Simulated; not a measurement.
# Bands by layer and vacuum level of the (111) face of rock-salt YN (slab Y5N6)

How far below the vacuum do the levels of the (111) face of rock-salt YN (slab Y5N6) lie, and where along the normal do they sit?

Program: an electronic-structure code. Level of theory: DFT, PBE, plane-wave PAW, default files, scalar-relativistic. Results are calculated unless marked as measured.

### 1. The starting structure

It takes space group Fm-3m (No. 225, cubic). The conventional cell has a = 4.877 Å, b = 4.877 Å, c = 4.877 Å, α = 90.00°, β = 90.00°, γ = 90.00°. Y has 6 N at 2.44 Å nearest. Nearest to N lie 6 Y at 2.44 Å. Farther neighbours and most contacts between anions are not listed.

### 2. The crystal that the slab is cut from

The crystal itself, as given and without relaxation, is the reference for what the surface changes.

Input file input.yaml:

```yaml
crystal:
  lattice:
    - [0.0, 2.4385, 2.4385]
    - [2.4385, 0.0, 2.4385]
    - [2.4385, 2.4385, 0.0]
  atoms:
    - { symbol: "Y", position: [0.0, 0.0, 0.0] }
    - { symbol: "N", position: [0.5, 0.5, 0.5] }
kpoints:
  mp_grid: { grid: [10, 10, 10] }
scf:
  occupations: { method: fermi_dirac, width: 0.02 }
  n_extra_bands: 12
hamiltonian:
  xc: pbe
  pseudopotentials: { kind: paw }
output:
  forces: true
  stress: true
  dos:
    projected: true
    de: 0.05
    e_range: [-30, 12]
    nscf_kmesh: { grid: [14, 14, 14] }
```

Command:

```console
$ dft run input.yaml --threads 4 --pin off --max-ram 14336MiB --backend cpu --events-out ev --progress --plain --runs-dir out
```

Numbers of over 12 decimals in the logs are rounded to 6 here.

Log:

```text
scf.n_extra_bands = 12 over 8 filled bands (N_el = 16.0): the run solves 20 bands
Engine: dft, aarch64-unknown-linux-gnu
Pseudopotentials: kind: paw
Pseudopotential: Y, paw, valence charge 11, recommended cutoff 420 eV (normal), Y.paw
Pseudopotential: N, paw, valence charge 5, recommended cutoff 420 eV (normal), N.paw
Functional definition: PBE
  parameter kappa = 0.804
  parameter beta = 0.066725
  exchange = pbe_x(kappa = kappa, mu = beta*pi^2/3)
  correlation = pbe_c(beta = beta)
Crystal: 2 atoms, lattice volume = 29.000 Å³
Basis set: ecut = 420 eV, 537 PW (Γ), exchange–correlation on 48×48×48 points (8 copies of the dense FFT grid, shifted against one another)
Bands: 20, of which v1, the nominal top of the filled ones, is band 8 counted from 1 (7 counted from 0)
Symmetry: 48 space group operations
Space group: Fm-3m (ITA 225), of the structure as read, at distance tolerance 3.1e-5 Å
k-points: 47 of 1000
Non-local potential: Y, projectors of the file, l = 0: 3, l = 1: 2, l = 2: 2, l = 3: 1
Non-local potential: N, projectors of the file, l = 0: 2, l = 1: 2, l = 2: 1
PAW form: soft (Blöchl's): semilocal exchange-correlation on the pseudo side does not see the compensation charge
PAW one-centre angular grid: Y, 590 points (default); XC on 64 Gauss nodes
PAW one-centre angular grid: N, 110 points (default); XC on 64 Gauss nodes
Initial density: superposition of atomic densities (neutral atoms: chi_scale 0, normalization atom), corrected by the library's trained network
Initial wavefunctions: pseudopotential atomic-orbital guess
Functional: x = pbe(κ = 0.804, μ = 0.219515), c = pbe(β = 0.066725)
SCF iter   1: F=—  HF=-4236.076140 eV  |F-HF|=—  |Δ(HF+E_count)|=         —  Δρ=4.04e-4  dr2=2.81e-5  ethr=1.77e-3  ⟨swp⟩=5.7  Hψ=4422  notcnv=0  defer=80
preconditioner: auto → none  [insulator: Δε(μ)=0.180 eV  Ē_g=24.021 eV  σ=0.020 eV  W_gap=0.98  n_scr=8 (ndim 8)  ℏωp=25.8 eV  f_vac=0.000  D(μ)=0.01/eV (n_scr^D=0)  ε∞_Penn≈2.2]
SCF iter   2: F=—  HF=-4236.075777 eV  |F-HF|=—  |Δ(HF+E_count)|=   3.63e-4  Δρ=2.00e-4  dr2=3.38e-6  ethr=1.76e-7  ⟨swp⟩=3.0  Hψ=1965  notcnv=0  defer=173
SCF iter   3: F=—  HF=-4236.075791 eV  |F-HF|=—  |Δ(HF+E_count)|=   1.43e-5  Δρ=8.62e-5  dr2=5.40e-7  ethr=2.12e-8  ⟨swp⟩=2.0  Hψ=1092  notcnv=0  defer=173
iter 4 did not close the SCF: its close was put off for the readings that it lacked (scf_convergence_deferred on its scf_iter line)
SCF iter   4: F=-4236.075795 eV  HF=-4236.075795 eV  |F-HF|=3.93e-8  |Δ(HF+E_count)|=   3.88e-6  Δρ=1.26e-5  dr2=2.43e-8  ethr=3.37e-9  ⟨swp⟩=2.0  Hψ=1092  notcnv=0  defer=173
iter 5 did not close the SCF: its close was put off for the readings that it lacked (scf_convergence_deferred on its scf_iter line)
SCF iter   5: F=-4236.075795 eV  HF=-4236.075795 eV  |F-HF|=1.25e-9  |Δ(HF+E_count)|=   5.32e-8  Δρ=2.48e-6  dr2=1.91e-9  ethr=1.52e-10  ⟨swp⟩=2.7  Hψ=1032  notcnv=0  defer=173
SCF iter   6: F=-4236.075795 eV  HF=-4236.075795 eV  |F-HF|=8.28e-11  |Δ(HF+E_count)|=  8.19e-12  Δρ=5.98e-7  dr2=9.66e-11  ethr=1.19e-11  ⟨swp⟩=5.9  Hψ=3569  notcnv=0
SCF 1 converged in 6 iterations: F = -4236.075795 eV  dr2 = 9.66e-11
  greatest PAW one-centre occupation: 0.993 electrons in one spin orbital (limit 2), on the Y atom at site 0 (counted from 0), in its partial waves of l = 0
NSCF: frozen V_eff on 104 k-points
SCF converged after 6 iterations
Free energy (F): -4236.075795 eV
Harris-Foulkes:  -4236.075795 eV  (|F-HF|=8.28e-11)
Internal energy: -4236.075780 eV  (E = F + TS)
E sigma→0 (E₀):  -4236.075788 eV
Entropy (-TS):   -0.000015 eV (-0.007 meV/atom)
Fermi energy:    12.162187 eV
--- Per-component energies (eV) ---
  E_band       = -48.135087
  E_kinetic    = 437.852390
  E_local      = -600.767883  (includes V_loc(G=0)·N_el)
  E_nonlocal   = 94.798528
  E_hartree    = 185.232229
  E_xc         = -235.848481
  E_vxc        = -278.676880  (∫ρ·V_xc dr)
  E_paw        = -2952.172358  (= ΣΔE_a)
  E_vpaw       = -71.805887  (= ΣTr[D̂ρ^β])
  E_aug_tail   = 0.000095  (compensation charges beyond the density's cutoff)
  E_ewald      = -1165.170300
  E_smearing   = -0.000015  (= −TS)
  E_closure    = 0.000000  (closes the sum)
  Σ components = -4236.075795   (vs F -4236.075795, Δ=0.00e0)
--- Forces (eV/Å), atoms counted from 1 ---
  atom   1  Y     -0.00000000     0.00000000    -0.00000000
  atom   2  N      0.00000000    -0.00000000     0.00000000
  max |Σ_I F_I| component: 1.45e-29 eV/Å
--- Stress (GPa, compression-positive) ---
        2.943458      -0.000000       0.000000
       -0.000000       2.943458       0.000000
       -0.000000      -0.000000       2.943458
  P = ⅓ Tr σ = 2.9435 GPa (29.435 kbar)
--- Band table (eV; the first three rows and the last of 47) ---
  k-point 0: bands = [... 4 lower, -0.8346, 12.0727, 12.0727, 12.0727, 15.2289, 15.2289, 15.2289, 16.3111, ... 8 higher]
  k-point 1: bands = [... 4 lower, -0.6590, 11.4487, 11.7295, 11.7295, 15.3071, 15.4764, 15.4764, 16.8866, ... 8 higher]
  k-point 2: bands = [... 4 lower, -0.2119, 10.2437, 11.0351, 11.0351, 15.5335, 16.1337, 16.1337, 18.0967, ... 8 higher]
  k-point 46: bands = [... 4 lower, 0.0261, 10.0598, 10.5089, 10.6250, 15.1104, 17.1104, 19.4226, 20.0619, ... 8 higher]
```

Run time: 1.1 s. Hardware: 4 threads of Arm Neoverse V1, shared host; peak memory 0.29 GiB.

Numbers from this step:

```yaml
free_energy: -4236.0758 eV
fermi_energy: 12.16 eV
symmetry_operations: 48
pressure: 2.943 GPa
gap_on_the_k_mesh: 0.1790 eV
zero_of_energy: valence-band maximum
share_of_occupied_states_in_no_projected_shell: 0.0034 of the occupied states in the window
```

Maxima picked by a test of local sharpness, so broad peaks and shoulders can be missing; peaks within 0.45 eV of a curve's cut are left out. Valence peaks, by row:

| photon energy (eV) | binding energy (eV) | height (% of the maximum within 13 eV) | main shell | its share (%) |
| --- | --- | --- | --- | --- |
| 21.2 | 1.61 | 100 | N 2p | 67.53 |
| 40.8 | 20.76 | 61.16 | Y 4p | 96.45 |
| 40.8 | 11.81 | 15.29 | N 2s | 80.6 |
| 40.8 | 1.61 | 100 | N 2p | 88.8 |
| 150 | 20.76 | 81.66 | Y 4p | 95.57 |
| 150 | 11.81 | 66.48 | N 2s | 91.63 |
| 150 | 1.61 | 100 | N 2p | 77.92 |
| 1487 | 20.76 | 843.3 | Y 4p | 99.44 |
| 1487 | 11.81 | 100 | N 2s | 79.58 |
| 1487 | 2.81 | 30.62 | Y 4d | 66.87 |
| 1487 | 1.66 | 71.05 | Y 4d | 77.17 |
| 9252 | 20.76 | 1566 | Y 4p | 99.67 |
| 9252 | 11.86 | 100 | N 2s | 72.99 |
| 9252 | 2.81 | 29.47 | Y 5s | 64.05 |
| 9252 | 1.71 | 28.68 | Y 4d | 55.24 |

The spectra weight each projected shell by its atomic cross section (Dirac–Hartree–Slater) and angular factor, for unpolarised light with the analyser at 54.7° from the beam. Broadening, on top of any smearing of the DOS itself: a Gaussian of 0.15 eV and a Lorentzian of 0.2 eV plus 0.05 times the binding energy (full widths), Fermi edge at 300 K. Curves are cut 10 eV under the photon energy, above any shell that the free atom's threshold puts out of reach, or at the lower edge of the window: 10.7 eV at 21.2 eV, 23.1 eV at 40.8 eV, 23.1 eV at 150 eV, 23.1 eV at 1486.7 eV and 23.1 eV at 9251.7 eV. Dipole terms alone, which is rough above 3 keV; no background, satellites or final-state effects.

Share of each shell in the spectrum's area (%), by photon energy:

| shell | 21.2 eV | 40.8 eV | 150 eV | 1486.7 eV | 9251.7 eV |
| --- | --- | --- | --- | --- | --- |
| Y 5s | 0.0 | 0.1 | 0.4 | 0.6 | 1.7 |
| Y 4p | 0.0 | 39.6 | 37.5 | 86.3 | 93.7 |
| Y 4d | 32.9 | 7.1 | 9.6 | 5.6 | 0.9 |
| N 2s | 0.0 | 6.6 | 23.2 | 6.5 | 3.5 |
| N 2p | 66.9 | 46.6 | 29.2 | 0.9 | 0.1 |

Cross sections used, in Mb an electron:

| shell | 21.2 eV | 40.8 eV | 150 eV | 1486.7 eV | 9251.7 eV |
| --- | --- | --- | --- | --- | --- |
| Y 5s | 0.034 | 0.035 | 0.0081 | 2.0e-4 | 4.8e-6 |
| Y 4p | - | 0.84 | 0.051 | 0.0021 | 1.9e-5 |
| Y 4d | 4.2 | 0.46 | 0.040 | 4.0e-4 | 5.8e-7 |
| N 2s | - | 0.52 | 0.12 | 5.8e-4 | 2.6e-6 |
| N 2p | 3.1 | 1.3 | 0.053 | 2.8e-5 | 2.1e-8 |

### 3. Relaxation

System of this step: Y5N6. The cell holds 11 atoms: 6 N and 5 Y. Its edges and angles: a = 3.449 Å, b = 3.449 Å, c = 27.079 Å, α = 90.0°, β = 90.0°, γ = 60.0°. It derives from YN. How the cell was made: not stoichiometric; both faces alike. Regions: L1, 1 atom (1 N); L2, 1 atom (1 Y); L3, 1 atom (1 N); mid, 1 atom (1 Y); rest, 7 atoms (3 Y and 4 N). Vacuum lies along c.

The cut or typed positions aren't at rest, and spectra shift with geometry, so the relaxation comes first. 5 atoms are held to stand for the bulk.

Input file input.yaml:

```yaml
crystal:
  lattice:
    - [3.4485597718, 0.0, 0.0]
    - [1.7242798859, 2.9865403689, 0.0]
    - [0.0, 0.0, 27.0786863142]
  atoms:
    - { symbol: "N", position: [0.666666667, 0.666666667, 0.759958813], spin: 0.3 }
    - { symbol: "Y", position: [0.333333333, 0.333333333, 0.707967051] }
    - { symbol: "N", position: [0.0, 0.0, 0.655975288], spin: 0.3 }
    - { symbol: "Y", position: [0.666666667, 0.666666667, 0.603983525] }
    - { symbol: "N", position: [0.333333333, 0.333333333, 0.551991763], spin: 0.3 }
    - { symbol: "Y", position: [0.0, 1.0, 0.5] }
    - { symbol: "N", position: [0.666666667, 0.666666667, 0.448008237], spin: 0.3 }
    - { symbol: "Y", position: [0.333333333, 0.333333333, 0.396016475] }
    - { symbol: "N", position: [0.0, 0.0, 0.344024712], spin: 0.3 }
    - { symbol: "Y", position: [0.666666667, 0.666666667, 0.292032949] }
    - { symbol: "N", position: [0.333333333, 0.333333333, 0.240041187], spin: 0.3 }
magnetization:
  spin_polarized: true
kpoints:
  mp_grid: { grid: [12, 12, 1] }
scf:
  occupations: { method: fermi_dirac, width: 0.05 }
  n_extra_bands: 10
hamiltonian:
  xc: pbe
  pseudopotentials: { kind: paw }
output:
  forces: true
  write_potential: true
  volumetric_format: []
relax:
  f_tol: 0.03
  max_steps: 45
  constraints: [{ sites: [3, 4, 5, 6, 7] }]
```

Log:

```text
Warning: the band count 53 (scf.n_extra_bands) hosts the net moment |M| = 1.8000 μB (N_el = 85) but caps the reachable moment at 2·n_bands − N_el = 21.0000 μB, below the 55 bands that the automatic rule leaves for it — a moment growing past the seed, or the majority channel's smearing tail, pins there with fewer empty majority states than that count leaves; raise or omit scf.n_extra_bands unless the cap is intended
[...]
Crystal: 11 atoms, lattice volume = 278.891 Å³
Basis set: ecut = 420 eV, 5431 PW (Γ), exchange–correlation on 48×48×384 points (8 copies of the dense FFT grid, shifted against one another)
Bands: 53, of which v1, the nominal top of the filled ones, is band 43 counted from 1 (42 counted from 0)
Symmetry: 12 space group operations
[...]
k-points: 19 of 144
[...]
Starting moments: Σ|m| = 1.8 μB on 6 of 11 sites
[...]
SCF iter   1: F=—  HF=-21536.411401 eV  |F-HF|=—  |Δ(HF+E_count)|=         —  Δρ=3.21e-2 (↑2.93e-2 ↓3.21e-2)  dr2=1.40e1  dr2_m=3.17e-1  M=1.720 μB ∫|m|=1.941 μB  β_m=0.30  ethr=3.10e-3  ⟨swp⟩=7.9  Hψ=9735  notcnv=0  defer=16
[...]
spin=Collinear: LDOS preconditioning applied to the charge; magnetization (m = ρ↑ − ρ↓) channel mixes plain (no charge-response kernel on spin).
SCF iter   2: F=—  HF=-21548.691174 eV  |F-HF|=—  |Δ(HF+E_count)|=    1.23e1  Δρ=1.85e-2 (↑1.74e-2 ↓1.85e-2)  dr2=3.66e0  dr2_m=3.81e-1  M=2.167 μB ∫|m|=2.356 μB  β_m=0.43  ethr=3.10e-3  ⟨swp⟩=3.1  Hψ=3574  notcnv=0  defer=121
[...]
SCF iter  10: F=-21557.496886 eV  HF=-21557.496887 eV  |F-HF|=8.19e-7  |Δ(HF+E_count)|=   6.96e-6  Δρ=2.31e-5 (↑1.22e-5 ↓2.31e-5)  dr2=2.61e-6  dr2_m=4.93e-7  M=3.000 μB ∫|m|=3.292 μB  ethr=1.06e-8  ⟨swp⟩=9.3  Hψ=17536  notcnv=0
SCF 1 converged in 10 iterations: F = -21557.496886 eV  dr2 = 2.61e-6
[...]
relax step   1: F+E_penalty+E_count = -21557.49688600 eV  Δ(F+E_penalty+E_count) = +0.000e0 eV  max|allowed force component| = 1.887e0 eV/Å  Δτ_max = 0.0000 Å  (10 SCF iters, dr2 threshold 2.25e-5 eV, accepted)
[...]
Starting moments: Σ|m| = 1.8 μB on 6 of 11 sites; this step starts from the density that it was given
[...]
iter 1 solved again at ethr=1.36e-3 eV; its pass at ethr=3.10e-3 eV (dr2=1.16e0 eV) is discarded
[...]
SCF iter   8: F=-21558.184886 eV  HF=-21558.184898 eV  |F-HF|=1.16e-5  |Δ(HF+E_count)|=   4.25e-6  Δρ=3.96e-5 (↑2.99e-5 ↓3.96e-5)  dr2=1.73e-5  dr2_m=6.68e-7  M=2.999 μB ∫|m|=3.146 μB  ethr=1.18e-7  ⟨swp⟩=10.4  Hψ=18316  notcnv=0
SCF 2 converged in 8 iterations: F = -21558.184886 eV  dr2 = 1.73e-5
[...]
relax step   2: F+E_penalty+E_count = -21558.18488596 eV  Δ(F+E_penalty+E_count) = -6.880e-1 eV  max|allowed force component| = 6.200e-1 eV/Å  Δτ_max = 0.1948 Å  (8 SCF iters, dr2 threshold 1.00e-4 eV, accepted)
[...]
SCF iter   9: F=-21558.314687 eV  HF=-21558.314696 eV  |F-HF|=8.63e-6  |Δ(HF+E_count)|=   2.18e-6  Δρ=2.24e-5 (↑1.32e-5 ↓2.24e-5)  dr2=1.01e-5  dr2_m=1.61e-7  M=2.971 μB ∫|m|=3.131 μB  ethr=2.83e-8  ⟨swp⟩=9.7  Hψ=17259  notcnv=0
SCF 3 converged in 9 iterations: F = -21558.314687 eV  dr2 = 1.01e-5
relax step   3: F+E_penalty+E_count = -21558.31468715 eV  Δ(F+E_penalty+E_count) = -1.298e-1 eV  max|allowed force component| = 1.393e-1 eV/Å  Δτ_max = 0.1957 Å  (9 SCF iters, dr2 threshold 2.40e-5 eV, accepted)
[...]
relax step   4: F+E_penalty+E_count = -21558.31819765 eV  Δ(F+E_penalty+E_count) = -3.511e-3 eV  max|allowed force component| = 7.825e-2 eV/Å  Δτ_max = 0.0408 Å  (8 SCF iters, dr2 threshold 1.21e-6 eV, accepted)
SCF iter   1: F=—  HF=-21558.319647 eV  |F-HF|=—  |Δ(HF+E_count)|=         —  Δρ=8.26e-4 (↑5.47e-4 ↓8.26e-4)  dr2=4.83e-3  dr2_m=4.42e-4  M=2.967 μB ∫|m|=3.131 μB  β_m=0.65  ethr=5.28e-5  ⟨swp⟩=2.1  Hψ=3516  notcnv=0  defer=111
[...]
SCF iter   8: F=-21558.319714 eV  HF=-21558.319714 eV  |F-HF|=8.55e-10  |Δ(HF+E_count)|=   3.61e-8  Δρ=1.89e-6 (↑1.16e-6 ↓1.89e-6)  dr2=1.54e-8  dr2_m=2.74e-9  M=2.968 μB ∫|m|=3.129 μB  ethr=1.18e-10  ⟨swp⟩=9.1  Hψ=13286  notcnv=0
SCF 5 converged in 8 iterations: F = -21558.319714 eV  dr2 = 1.54e-8
relax step   5: F+E_penalty+E_count = -21558.31971449 eV  Δ(F+E_penalty+E_count) = -1.517e-3 eV  max|allowed force component| = 1.894e-3 eV/Å  Δτ_max = 0.0126 Å  (8 SCF iters, accepted)
NSCF: frozen V_eff on 19 k-points
the band table was solved once a step of the walk had ended and its energy, with any forces and stress, was formed, with the checks that follow a solve (12154 applications of the Hamiltonian). They found nothing against the state; the energy, forces and stress were not computed again (output.eigenvalues in the input reference)
WARN: The output density's exchange-correlation potential varies sharply where the density is thin. Do not read a vacuum level from v_tot or v_xc, or from such a field of the output density. On a cell that repeats whose density bears no net charge and no dipole along the vacuum's axis use v_es (v_loc + v_h of the components); under efield.dipole_correction with no amplitude use v_es + v_field, which holds any externa [...]
SCF converged after 8 iterations
Magnetization: 2.9675 μB (43.9838 up, 41.0162 down)
Absolute magnetization: 3.1282 μB (∫|ρ↑−ρ↓|, with the PAW one-centre terms)
[...]
Per-site moments (μB) at R_I (Å): [(0.905611, 0.911416), (0.018953, 0.911416), (0.268524, 0.987728), (0.00183525, 0.987728), (0.073158, 1.005881), (0.000809687, 1.005881), (0.073158, 1.005881), (0.00183525, 0.987728), (0.268524, 0.987728), (0.018953, 0.911416), (0.905611, 0.911416)]
Free energy (F): -21558.319714 eV
[...]
Internal energy: -21558.252214 eV  (E = F + TS)
E sigma→0 (E₀):  -21558.285964 eV
Entropy (-TS):   -0.067500 eV (-6.136 meV/atom)
Fermi energy:    3.429879 eV
[...]
--- Forces (eV/Å), atoms counted from 1 ---
  atom   1  N      0.00000000    -0.00000000     0.00084280
  atom   2  Y     -0.00000000     0.00000000    -0.00020447
  atom   3  N      0.00000000    -0.00000000     0.00189403
  atom   4  Y     -0.00000000     0.00000000     0.44070830
  atom   5  N      0.00000000    -0.00000000    -0.28938687
  atom   6  Y      0.00000000     0.00000000     0.00000000
  atom   7  N      0.00000000     0.00000000     0.28938687
  atom   8  Y     -0.00000000    -0.00000000    -0.44070830
  atom   9  N      0.00000000     0.00000000    -0.00189403
  atom  10  Y     -0.00000000    -0.00000000     0.00020447
  atom  11  N     -0.00000000     0.00000000    -0.00084280
  max |Σ_I F_I| component: 6.45e-17 eV/Å
--- Band table (eV; the first three rows and the last of 38) ---
  k-point 0 ↑: bands = [... 39 lower, 2.9321, 2.9321, 3.1785, 3.4284, 3.4284, 6.9330, 7.0531, 7.0531, ... 6 higher]
  k-point 1 ↑: bands = [... 39 lower, 2.6940, 2.8834, 3.0633, 3.3157, 3.3234, 6.6638, 7.0574, 7.2141, ... 6 higher]
  k-point 2 ↑: bands = [... 39 lower, 2.3679, 2.7672, 2.8864, 3.0931, 3.1299, 6.0294, 7.0057, 7.3019, ... 6 higher]
  k-point 18 ↓: bands = [... 39 lower, 2.4283, 3.4334, 3.4334, 3.7859, 3.7859, 7.5088, 7.5088, 7.5268, ... 6 higher]
--- Relaxed structure (5 steps of the walk, 5 accepted, 0 SCFs on fresh bases) ---
  F+E_penalty+E_count = -21558.31971449 eV   max|allowed force component| = 1.894e-3 eV/Å
  atoms:
    - { symbol: N, position: [0.666667, 0.666667, 0.746568] }
    - { symbol: Y, position: [0.333333, 0.333333, 0.711192] }
    - { symbol: N, position: [0, 0, 0.653107] }
    - { symbol: Y, position: [0.666667, 0.666667, 0.603983525] }
    - { symbol: N, position: [0.333333, 0.333333, 0.551991763] }
    - { symbol: Y, position: [1.1102230246251565e-16, 1.0, 0.5] }
    - { symbol: N, position: [0.666667, 0.666667, 0.448008237] }
    - { symbol: Y, position: [0.333333, 0.333333, 0.396016475] }
    - { symbol: N, position: [0, 0, 0.346893] }
    - { symbol: Y, position: [0.666667, 0.666667, 0.288808] }
    - { symbol: N, position: [0.333333, 0.333333, 0.253432] }
```

Run time: 55 s. Hardware: 4 threads; peak memory 0.97 GiB.

Relaxation path:

| step | energy less that of the first step (eV) | largest force component (eV/Å) |
| --- | --- | --- |
| 1 | 0.0000 | 1.8869 |
| 2 | -0.6880 | 0.6200 |
| 3 | -0.8178 | 0.1393 |
| 4 | -0.8213 | 0.0782 |
| 5 | -0.8228 | 0.0019 |

Forces are held to the 12 operations that the run works with; a distortion that breaks them can't arise in this run.

The atoms that moved most (Å):

| atom | dx | dy | dz | length |
| --- | --- | --- | --- | --- |
| N1 | 0.000 | 0.000 | -0.363 | 0.363 |
| N11 | 0.000 | 0.000 | 0.363 | 0.363 |
| Y2 | 0.000 | 0.000 | 0.087 | 0.087 |
| Y10 | 0.000 | 0.000 | -0.087 | 0.087 |
| N9 | 0.000 | 0.000 | 0.078 | 0.078 |
| N3 | 0.000 | 0.000 | -0.078 | 0.078 |

Numbers from this step:

| Item | Value |
| --- | --- |
| free energy | -21558.3197 eV |
| energy at zero smearing | -21558.2860 eV |
| smearing term TS | 0.06750 eV |
| Fermi energy | 3.430 eV |
| magnetization | 2.968 μB |
| absolute magnetization | 3.128 μB |
| symmetry operations | 12 |
| work function, upper face | 6.379 eV |
| work function, lower face | 6.379 eV |

The relaxation ends 75 meV an atom lower, with a largest force component of 0.0019 eV/Å on the free atoms.

(Part 1 of 3 ends here.)

[Logs are printed without paths, hosts, clocks, repeated set-up lines and the standing remarks that a program may print on its own settings, such as how far it seeks lower states.]

[Hosts, paths, dates, database ids (printed as entryN), source tags and the programs' standing remarks are cut or masked in the printed files.]

[Maps of the electrostatic potential energy from the program leave out the sawtooth potential of an applied field or a dipole correction, so their vacuum need not be flat; work functions include it.]
